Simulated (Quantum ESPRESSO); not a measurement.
# Near-edge structure at the Ti K edge of LaTiO3 (Pm-3m), part 2 of 3

What does one-electron theory with a core hole give for the Ti K edge of LaTiO3 (Pm-3m)?

Quantum ESPRESSO 7.5; X-ray absorption near-edge structure, plane-wave PAW PBEsol, one-electron final states by a Lanczos continued fraction.

So far. Step 2 (Ground state of the crystal): The mesh shows no gap, so the system is treated as a metal and the core electron is put at the Fermi level (neutral cell). Step 3 (Spectrum without a core hole, Ti atom 2): Main maxima below 30 eV (height): 3.3 eV (0.32), 12.7 eV (2.52), 13.6 eV (2.44), 20.0 eV (2.46), 22.0 eV (2.71), 22.8 eV (2.44) and 24.7 eV (2.57). A K edge sees empty p states.

### 6. The atom with a core hole

Level of this step: all-electron atom with a core hole and its PAW potential, PBEsol, scalar-relativistic (Quantum ESPRESSO).

The frozen core must hold the hole, so the absorber gets a data set of its own.

Input file Ti.pbesol-nx-kjpaw-1sch.ld1.in:

```
&input
   title='Ti', zed=22., rel=1, iswitch=3, dft='PBESOL',
   config='1s1 2s2 2p6 3s2 3p6 4s2 4p0 3d3'
/
&inputp
   file_pseudopw='Ti.pbesol-nx-kjpaw-1sch.UPF', author='',
   lpaw=.true.,
   pseudotype=3,
   lloc=-1,
   rcloc=2.55,
   which_augfun='PSQ',
   rmatch_augfun_nc=.true.,
   nlcc=.true.,
   new_core_ps=.true.,
   rcore=1.3,
   tm=.true.,
   zval=5,
   lgipaw_reconstruction=.true., use_paw_as_gipaw=.true.
/
6
4S  1  0  2.00  0.00  2.00  2.75  0.0
4S  1  0  0.00  3.00  2.00  2.75  0.0
4P  2  1  0.00  0.00  2.00  2.75  0.0
4P  2  1  0.00  3.00  2.00  2.75  0.0
3D  3  2  3.00  0.00  1.20  2.30  0.0
3D  3  2  0.00  0.30  1.20  2.30  0.0
```

Run with:

```bash
$ ld1.x < Ti.pbesol-nx-kjpaw-1sch.ld1.in > Ti.pbesol-nx-kjpaw-1sch.ld1.out
```

The log of the run:

```text
     [... banner and references ...]
PAW data will be used for GIPAW calculation
     --------------------------- All-electron run ----------------------------

     Ti
     scalar relativistic calculation

     atomic number is 22.00
     dft =PBESOL   lsd =0 sic =0 latt =0  beta=0.20 tr2=1.0E-14
     Exchange-correlation= PBESOL
                           (   1   4  10   8   0   0   0)
     mesh =1177 r(mesh) = 100.37945 a.u. xmin = -7.00 dx = 0.01250
     1 Ry =  13.60569312 eV, c = 137.03599908

     n l     nl                  e(Ry)          e(Ha)          e(eV)
     1 0     1S 1( 1.00)      -375.2499      -187.6250     -5105.5354
     2 0     2S 1( 2.00)       -42.9929       -21.4965      -584.9488
     2 1     2P 1( 6.00)       -36.9039       -18.4519      -502.1028
[...]
final scf error:  7.8E-15 reached in  34 iterations

     Etot =   -1339.233061 Ry,    -669.616530 Ha,  -18221.194046 eV

     Ekin =    1348.218736 Ry,     674.109368 Ha,   18343.450390 eV
     Encl =   -3264.281020 Ry,   -1632.140510 Ha,  -44412.805822 eV
     Eh   =     647.016549 Ry,     323.508274 Ha,    8803.108610 eV
     Exc  =     -70.187326 Ry,     -35.093663 Ha,    -954.947223 eV

     normalization and overlap integrals

     s(1S/1S) =  1.000000  <r> =   0.0687  <r2> =    0.0063  r(max) =   0.0449
     s(1S/2S) = -0.002294
     s(1S/3S) = -0.000832
     s(1S/4S) = -0.000221
     s(2S/2S) =  1.000000  <r> =   0.3142  <r2> =    0.1166  r(max) =   0.2616
[...]
s(2P/2P) =  1.000000  <r> =   0.2753  <r2> =    0.0933  r(max) =   0.2089
     s(2P/3P) = -0.000379
     s(2P/4P) = -0.000073
     s(3S/3S) =  1.000000  <r> =   0.9642  <r2> =    1.0732  r(max) =   0.8365
[...]
Ekin =    1348.218736 Ry,     674.109368 Ha,   18343.450390 eV
     Encl =   -3264.281020 Ry,   -1632.140510 Ha,  -44412.805822 eV
     Eh   =     647.016549 Ry,     323.508274 Ha,    8803.108610 eV
     Exc  =     -70.187326 Ry,     -35.093663 Ha,    -954.947223 eV

     normalization and overlap integrals

[...]
s(2S/4S) = -0.000124
     s(2P/2P) =  1.000000  <r> =   0.2753  <r2> =    0.0933  r(max) =   0.2089
     s(2P/3P) = -0.000379
     s(2P/4P) = -0.000073
     s(3S/3S) =  1.000000  <r> =   0.9642  <r2> =    1.0732  r(max) =   0.8365
     s(3S/4S) = -0.000070
     s(3P/3P) =  1.000000  <r> =   1.0188  <r2> =    1.2243  r(max) =   0.8470
     s(3P/4P) = -0.000043
     s(4S/4S) =  1.000000  <r> =   3.3909  <r2> =   13.2806  r(max) =   2.8122
     s(4P/4P) =  1.000000  <r> =   4.6492  <r2> =   25.6325  r(max) =   3.6563
     s(3D/3D) =  1.000000  <r> =   1.4284  <r2> =    2.7640  r(max) =   0.8904

     ------------------------ End of All-electron run ------------------------

     ---------------------- Testing the pseudopotential ----------------------

     Ti
     scalar relativistic calculation

     atomic number is 22.00   valence charge is  5.00
     dft = SLA  PW   PSX  PSC   lsd =0 sic =0 latt =0  beta=0.20 tr2=1.0E-14
     mesh =1177 r(mesh) = 100.37945 xmin = -7.00 dx = 0.01250

     n l     nl             e AE (Ry)        e PS (Ry)    De AE-PS (Ry)
[...]
2 1     4P   1( 0.00)       -0.10859       -0.10859       -0.00000
     3 2     3D   1( 3.00)       -0.40361       -0.40361        0.00000

     eps = 6.3E-18  iter =  4

     Etot =   -1339.233061 Ry,    -669.616530 Ha,  -18221.194046 eV
     Etotps =   -77.014915 Ry,     -38.507457 Ha,   -1047.841295 eV

     Ekin =      31.064069 Ry,      15.532034 Ha,     422.648189 eV
     Encl =     -48.927781 Ry,     -24.463890 Ha,    -665.696372 eV
     Ehrt =      11.036122 Ry,       5.518061 Ha,     150.154092 eV
     Ecxc =     -70.187325 Ry,     -35.093662 Ha,    -954.947204 eV
     (Ecc =     -16.411763 Ry,      -8.205882 Ha,    -223.293415 eV)

     ---------------------- End of pseudopotential test ----------------------
```

The job ended after 0.71 s (1 MPI rank of Arm Neoverse V2, shared host; peak memory 0.13 GiB).

Removing the core electron and adding it to the valence shell costs the free atom 4979.2 eV.

### 7. Supercell with XCH, Ti atom 2

The holes are 5.5 Å apart. The excited electron is kept in the cell, where it fills the lowest empty states and screens the hole.

Input file scf.in:

```
&control
   calculation='scf', prefix='x', pseudo_dir='../pp', outdir='tmp', tprnfor=.true.
/
&system
   ibrav=0, nat=10, ntyp=4, nbnd=42
   ecutwfc=75, ecutrho=560
   occupations='smearing', smearing='mv', degauss=0.015
/
&electrons
   conv_thr=1.0e-07, electron_maxstep=120
   mixing_beta=0.5
/
ATOMIC_SPECIES
La 1.0 La.pbesol-spfn-kjpaw.UPF
Ti0 1.0 Ti.pbesol-nx-kjpaw-1sch.UPF
Ti 1.0 Ti.pbesol-nx-kjpaw.UPF
O 1.0 O.pbesol-n-kjpaw.UPF
CELL_PARAMETERS angstrom
  3.92000000 0.00000000 3.92000000
  0.00000000 3.92000000 3.92000000
  -3.92000000 0.00000000 3.92000000
ATOMIC_POSITIONS crystal
La   0.00000000 0.00000000 0.00000000
La   0.50000000 0.00000000 0.50000000
Ti0  0.25000000 0.50000000 0.75000000
Ti   0.75000000 0.50000000 0.25000000
O    0.50000000 0.00000000 0.00000000
O    0.00000000 0.00000000 0.50000000
O    0.00000000 0.50000000 0.00000000
O    0.50000000 0.50000000 0.50000000
O    0.00000000 0.50000000 0.50000000
O    0.50000000 0.50000000 0.00000000
K_POINTS automatic
7 7 7 0 0 0
```

Run with:

```bash
$ OMP_NUM_THREADS=1 mpirun --oversubscribe --bind-to none -np 4 pw.x -nk 4 -in scf.in > scf.out
```

The log of the run:

```text
     [... banner and references ...]
[banner, memory and clock lines left out]
using ibrav=0 with symmetry is DISCOURAGED, use correct ibrav instead

     G-vector sticks info

     bravais-lattice index     =            0
     lattice parameter (alat)  =      10.4761  a.u.
     unit-cell volume          =     812.9892 (a.u.)^3
     number of atoms/cell      =           10
     number of atomic types    =            4
     number of electrons       =        67.00
     number of Kohn-Sham states=           42
     kinetic-energy cutoff     =      75.0000  Ry
     charge density cutoff     =     560.0000  Ry
     scf convergence threshold =      1.0E-07
     mixing beta               =       0.5000
     number of iterations used =            8  plain     mixing
     Exchange-correlation= SLA  PW   PSX  PSC
                           (   1   4  10   8   0   0   0)

     celldm(1)=  10.476107  celldm(2)=   0.000000  celldm(3)=   0.000000
     celldm(4)=   0.000000  celldm(5)=   0.000000  celldm(6)=   0.000000

     crystal axes: (cart. coord. in units of alat)
               a(1) = (   0.707107   0.000000   0.707107 )
               a(2) = (   0.000000   0.707107   0.707107 )
               a(3) = (  -0.707107   0.000000   0.707107 )

     reciprocal axes: (cart. coord. in units 2 pi/alat)
               b(1) = (  0.707107 -0.707107  0.707107 )
               b(2) = (  0.000000  1.414214 -0.000000 )
               b(3) = ( -0.707107 -0.707107  0.707107 )

     PseudoPot. #1 for La:     Pseudo is Projector augmented-wave + core cor, Zval = 11.0

     PseudoPot. #2 for Ti:     Pseudo is Projector augmented-wave + core cor, Zval =  5.0

[...]
c_bands:  2 eigenvalues not converged
     c_bands:  3 eigenvalues not converged
     ethr =  1.65E-10,  avg # of iterations = 17.4

     End of self-consistent calculation

          k = 0.0000 0.0000 0.0000 (  8873 PWs)   bands (ev):

   -20.1321 -19.9787  -6.8857  -5.9108  -5.9108  -5.8026  -5.8026  -5.8026
    -4.1983  -4.1983  -4.1983  -3.7001  -3.7001  -3.7001   5.7292   6.7096
     6.7096   7.1703   7.1703   7.1703   7.5804   7.5804   7.5804   8.8623
     8.8623   8.8623  10.1153  10.1153  10.1153  10.1671  10.1671  10.1671
    12.6272  12.6272  12.6272  13.6235  13.6235  14.6986  14.6986  14.6987
    15.3138  15.3199

     [... bands of 19 further k-points ...]

     the Fermi energy is    13.6630 ev

!    total energy              =   -1314.99361490 Ry
     total all-electron energy =    -37907.975433 Ry
     estimated scf accuracy    <          6.0E-09 Ry
     smearing contrib. (-TS)   =      -0.00107723 Ry
     internal energy E=F+TS    =   -1314.99253767 Ry

     The total energy is F=E-TS. E is the sum of the following terms:
     one-electron contribution =      -5.75238909 Ry
     hartree contribution      =      56.84512837 Ry
     xc contribution           =    -232.19770616 Ry
     ewald contribution        =    -312.93519650 Ry
     one-center paw contrib.   =    -820.95237429 Ry

     convergence has been achieved in  36 iterations

     Forces acting on atoms (cartesian axes, Ry/au):

     atom    1 type  1   force =    -0.00000000    0.00000000   -0.00000000
     atom    2 type  1   force =     0.00000000   -0.00000000   -0.00000000
     atom    3 type  2   force =     0.00000000   -0.00000000    0.00000000
[...]
atom    9 type  4   force =    -0.00000000    0.00000000    0.01351153
     atom   10 type  4   force =    -0.00000000   -0.00000000   -0.01351153

     Total force =     0.033096     Total SCF correction =     0.000029

     XML data file, charge density, pseudopotentials, collected wavefunctions
```

Run time: 4.4 min. Hardware: 4 MPI ranks; peak memory 0.62 GiB.

Energy with the hole: -515764.281 eV, cores included.

### 8. Spectrum with XCH, Ti atom 2

The Lanczos recursion gives the spectrum without computing empty bands; each polarisation needs a run of its own on the full k mesh. xe0 is set between filled and empty states, and states below it are cut, here at the Fermi level, which holds the excited electron. The file of filecore holds the core orbital, taken from the hole-free data set.

Input file xspectra.in:

```
&input_xspectra
   calculation='xanes_dipole', edge='K'
   prefix='x', outdir='tmp', xiabs=2, xe0=13.663
   xonly_plot=.false., x_save_file='xanes.sav'
   xniter=3000, xcheck_conv=20, xerror=0.005
   xcoordcrys=.false., xepsilon(1)=1, xepsilon(2)=0, xepsilon(3)=0
/
&plot
   xnepoint=413, xemin=-10, xemax=45, terminator=.true., cut_occ_states=.true.
   xgamma=0.4
/
&pseudos
   filecore='../Ti.wfc'
/
&cut_occ
   cut_desmooth=0.1, cut_stepl=0.05, cut_stepu=0.05, cut_ierror=1e-5
/
6 6 6 0 0 0
```

Run with:

```bash
$ OMP_NUM_THREADS=1 mpirun --oversubscribe --bind-to none -np 4 xspectra.x -nk 4 -in xspectra.in > xspectra.out
```

The log of the run:

```text
     [... banner and references ...]
Reading input_file

     calculation: xanes_dipole

     xepsilon  [cartesian coordinates]:   1.000000   0.000000   0.000000

     xonly_plot: FALSE
        => complete calculation: Lanczos + spectrum plot

     filecore (core-wavefunction file): ../Ti.wfc

     main plot parameters:
        cut_occ_states: TRUE
        gamma_mode:  constant
        -> using xgamma [eV]:  0.40
        xemin [eV]: -10.00
        xemax [eV]:  45.00
        xnepoint:  413
        xe0 [eV]:  13.663000 (energy zero read in input file)

     WARNING: variable ef_r is obsolete

                      Reading SCF save directory: x.save

     tmp/x.save/

     Exchange-correlation= PBESOL
                           (   1   4  10   8   0   0   0)

     G-vector sticks info

                           Getting the Fermi energy

     From SCF save directory:
        ehomo [eV]:   14.0112 (highest occupied level)
        elumo [eV]:   14.0296 (lowest occupied level)
        ef    [eV]:   14.0112

     -> ef (in eV) will be written in x_save_file

                           Energy zero of the spectrum

     -> ef will NOT be used as energy zero of the spectrum
       (because xe0 read in input file)

     G-vector sticks info

     bravais-lattice index     =            0
     lattice parameter (alat)  =      10.4761  a.u.
     unit-cell volume          =     812.9892 (a.u.)^3
     number of atoms/cell      =           10
     number of atomic types    =            4
     number of electrons       =        67.00
     number of Kohn-Sham states=           42
     kinetic-energy cutoff     =      75.0000  Ry
     charge density cutoff     =     560.0000  Ry
     Exchange-correlation= PBESOL
                           (   1   4  10   8   0   0   0)

     celldm(1)=  10.476107  celldm(2)=   0.000000  celldm(3)=   0.000000
     celldm(4)=   0.000000  celldm(5)=   0.000000  celldm(6)=   0.000000

     crystal axes: (cart. coord. in units of alat)
               a(1) = (   0.707107   0.000000   0.707107 )
               a(2) = (   0.000000   0.707107   0.707107 )
               a(3) = (  -0.707107   0.000000   0.707107 )

     reciprocal axes: (cart. coord. in units 2 pi/alat)
               b(1) = (  0.707107 -0.707107  0.707107 )
               b(2) = (  0.000000  1.414214 -0.000000 )
               b(3) = ( -0.707107 -0.707107  0.707107 )

     PseudoPot. #1 for La:     Pseudo is Projector augmented-wave + core cor, Zval = 11.0

     PseudoPot. #2 for Ti:     Pseudo is Projector augmented-wave + core cor, Zval =  5.0

     PseudoPot. #3 for Ti:     Pseudo is Projector augmented-wave + core cor, Zval =  4.0

     ../pp/O.pbesol-n-kjpaw.UPF
     Pseudo is Projector augmented-wave + core cor, Zval =  6.0
     Shape of augmentation charge: PSQ
     Using radial grid of 1095 points,  4 beta functions with:
                l(1) =   0
                l(2) =   0
                l(3) =   1
                l(4) =   1
     Q(r) pseudized with 0 coefficients

     atomic species   valence    mass     pseudopotential
     La               11.00     1.00000     La( 1.00)
     Ti0               5.00     1.00000     Ti( 1.00)
     Ti                4.00     1.00000     Ti( 1.00)
     O                 6.00     1.00000     O ( 1.00)

     48 Sym. Ops., with inversion, found

   Cartesian axes

     site n.     atom                  positions (alat units)
         1        La     tau(   1) = (   0.0000000   0.0000000   0.0000000  )
         2        La     tau(   2) = (   0.0000000   0.0000000   0.7071068  )
         3        Ti0    tau(   3) = (  -0.3535534   0.3535534   1.0606602  )
         4        Ti     tau(   4) = (   0.3535534   0.3535534   1.0606602  )
         5        O      tau(   5) = (   0.3535534   0.0000000   0.3535534  )
         6        O      tau(   6) = (  -0.3535534   0.0000000   0.3535534  )
         7        O      tau(   7) = (   0.0000000   0.3535534   0.3535534  )
         8        O      tau(   8) = (   0.0000000   0.3535534   1.0606602  )
         9        O      tau(   9) = (  -0.3535534   0.3535534   0.7071068  )
        10        O      tau(  10) = (   0.3535534   0.3535534   0.7071068  )

     number of k points=   216  Marzari-Vanderbilt smearing, width (Ry)=  0.0150

     Number of k-points >= 100: set verbosity='high' to print them.

     Dense  grid:   182015 G-vectors     FFT dimensions: (  80,  80,  80)

     Smooth grid:    71297 G-vectors     FFT dimensions: (  60,  60,  60)

     The potential is recalculated from file :
     tmp/x.save/charge-density

     Starting wfcs are   82 atomic wfcs
     Checking if some PAW data can be deallocated...

               Reading core wavefunction file for the absorbing atom

     ../Ti.wfc successfully read

                              Attributing the PAW radii
                     for the absorbing atom [units: Bohr radius]

        PAW proj 1: r_paw(l= 0)= 4.12  (1.5*r_cut)
        PAW proj 2: r_paw(l= 0)= 4.12  (1.5*r_cut)
        PAW proj 3: r_paw(l= 1)= 4.12  (1.5*r_cut)
        PAW proj 4: r_paw(l= 1)= 4.12  (1.5*r_cut)
        PAW proj 5: r_paw(l= 2)= 3.45  (1.5*r_cut)
        PAW proj 6: r_paw(l= 2)= 3.45  (1.5*r_cut)

        NB: The calculation will not necessary use all these r_paw values.
            - For a edge in the electric-dipole approximation,
              only the r_paw(l=1) values are used.
            - For a K edge in the electric-quadrupole approximation,
              only the r_paw(l=2) values are used.

            - For a L2 or L3 edge in the electric-quadrupole approximation,

              all projectors (s, p and d) are used.

                          Starting XANES calculation
                     in the electric dipole approximation

     Method of calculation based on the Lanczos recursion algorithm
        - STEP 1: Construction of a kpoint-dependent Lanczos basis,
          in which the Hamiltonian is tridiagonal (each 'iter'
          corresponds to the calculation of one more Lanczos vector)
        - STEP 2: Calculation of the cross-section as a continued fraction
          averaged over the k-points.

     ... Begin STEP 1 ...

        Radial transition matrix element(s) used in the calculation of the
        initial vector of the Lanczos basis (|tilde{phi}_abs> normalized)
        | For PAW proj. (l=1) #1: radial matrix element =   0.005607935
        | For PAW proj. (l=1) #2: radial matrix element =   0.009564726

NB: the    54 k-point are not all listed below because npool=  4
        |-------------------------------------------------------------
        ! k-point #     1:  ( 0.0000,  0.0000,  0.0000),  0.0093,   1
        |-------------------------------------------------------------
 okvan= T
        |   Norm of the initial Lanczos vector: 0.68903270E-02
        |   Estimated error at iter     20:   1.00627193
        |   Estimated error at iter     40:   0.81867757
        |   Estimated error at iter     60:   0.75635752
        |   Estimated error at iter     80:   0.23406419
        |   Estimated error at iter    100:   0.26907694
[...]
!   => CONVERGED at iter    140 with error=  0.00122751
        |-------------------------------------------------------------
        ! k-point #     2:  (-0.1179, -0.1179,  0.1179),  0.0093,   1
        |-------------------------------------------------------------
 okvan= T
        |   Norm of the initial Lanczos vector: 0.68903273E-02
[...]
!   => CONVERGED at iter    580 with error=  0.00263896
        |-------------------------------------------------------------
     [... 51 further k-points ...]
        ! k-point #    54:  (-0.4714, -0.2357,  0.7071),  0.0093,   1
        |-------------------------------------------------------------
 okvan= T
        |   Norm of the initial Lanczos vector: 0.68903271E-02
[...]
|   Estimated error at iter    420:   0.00963124
        |   Estimated error at iter    440:   0.00517056
        |   Estimated error at iter    460:   0.00695920
        !   => CONVERGED at iter    480 with error=  0.00340540

     Results of STEP 1 successfully written in x_save_file
     x_save_file name:
     ->  xanes.sav
     x_save_file version:  2

     ... End STEP 1 ...

     ... Begin STEP 2 ...

     The spectrum is calculated using the following parameters:
        xe0 [eV]:   13.6630
        the occupied states are elimintate from the spectrum
        xemin [eV]: -10.00
        xemax [eV]:  45.00
        xnepoint:  413
        constant broadening parameter [eV]:    0.400
        Core level energy [eV]:  -4966.
         (from electron binding energy of neutral atoms in X-ray data booklet)

     Cross-section successfully written in xanes.dat

     ... End STEP 2 ...

                                END JOB XSpectra
```

Wall time 4.4 min (4 MPI ranks); peak memory 0.52 GiB.

The Ti K spectrum, Ti atom 2, excited-electron core hole (neutral cell) (energy from the energy zero of the input (xe0, at the border of filled and empty states); intensity scaled to a mean of 1 over the first 20 eV; the points at xe0, where the cut of filled states can leave a spike, are interpolated):

| E (eV) | intensity |
| --- | --- |
| -2.0 | 0.02 |
| -1.0 | 0.02 |
| 0.0 | 0.04 |
| 1.0 | 0.08 |
| 2.0 | 0.13 |
| 3.0 | 0.18 |
| 4.0 | 0.32 |
| 5.0 | 0.29 |
| 6.0 | 0.12 |
| 7.0 | 0.12 |
| 8.0 | 0.15 |
| 9.0 | 0.21 |
| 10.0 | 0.40 |
| 11.0 | 0.82 |
| 12.0 | 2.11 |
| 13.0 | 2.49 |
| 14.0 | 2.50 |
| 15.0 | 2.02 |
| 16.0 | 1.75 |
| 17.0 | 2.19 |
| 18.0 | 1.77 |
| 19.0 | 1.38 |
| 20.0 | 2.17 |
| 21.0 | 2.12 |
| 22.0 | 2.16 |
| 23.0 | 2.15 |
| 24.0 | 1.91 |
| 25.0 | 2.08 |
| 26.0 | 1.89 |
| 27.0 | 2.24 |
| 28.0 | 2.05 |
| 29.0 | 2.16 |
| 30.0 | 2.29 |
| 31.0 | 1.94 |
| 32.0 | 1.95 |

Main maxima below 30 eV (height): 4.4 eV (0.39), 13.0 eV (2.50), 14.0 eV (2.50), 17.4 eV (2.39), 20.4 eV (2.47), 24.6 eV (2.44) and 29.2 eV (2.38). 

The total-energy difference is 4978.97 eV. One term is added: -22.82 eV, since the hole is spin-paired here and a spin-polarised one costs that much less in the free atom (computed apart). The photon energy is then 4956.15 eV. The tabulated edge of the element is 4966 eV. The functional leaves an error in such absolute values: in the free atom PBEsol prices this hole 6.2 eV below PBE (computed apart), and PBE is itself good to a few eV.

[end of part 2 of 3]

[Banner, clock and machine lines of the logs are left out without a mark of their own.]

[Logs are printed without paths, hosts, clocks, repeated set-up lines and the standing remarks that a program may print on its own settings, such as how far it seeks lower states.]

[Hosts, paths, dates, database ids (printed as entryN), source tags and the programs' standing remarks are cut or masked in the printed files.]

[Lists of maxima count a maximum above −3 eV only where it reaches 4 % of the highest in the window and stands out from its surroundings by 2 % of it (1.5 % where it reaches 55 %); shoulders and weaker maxima are passed over, and of the rest the first, up to two pre-edge ones and the few strongest are named.]
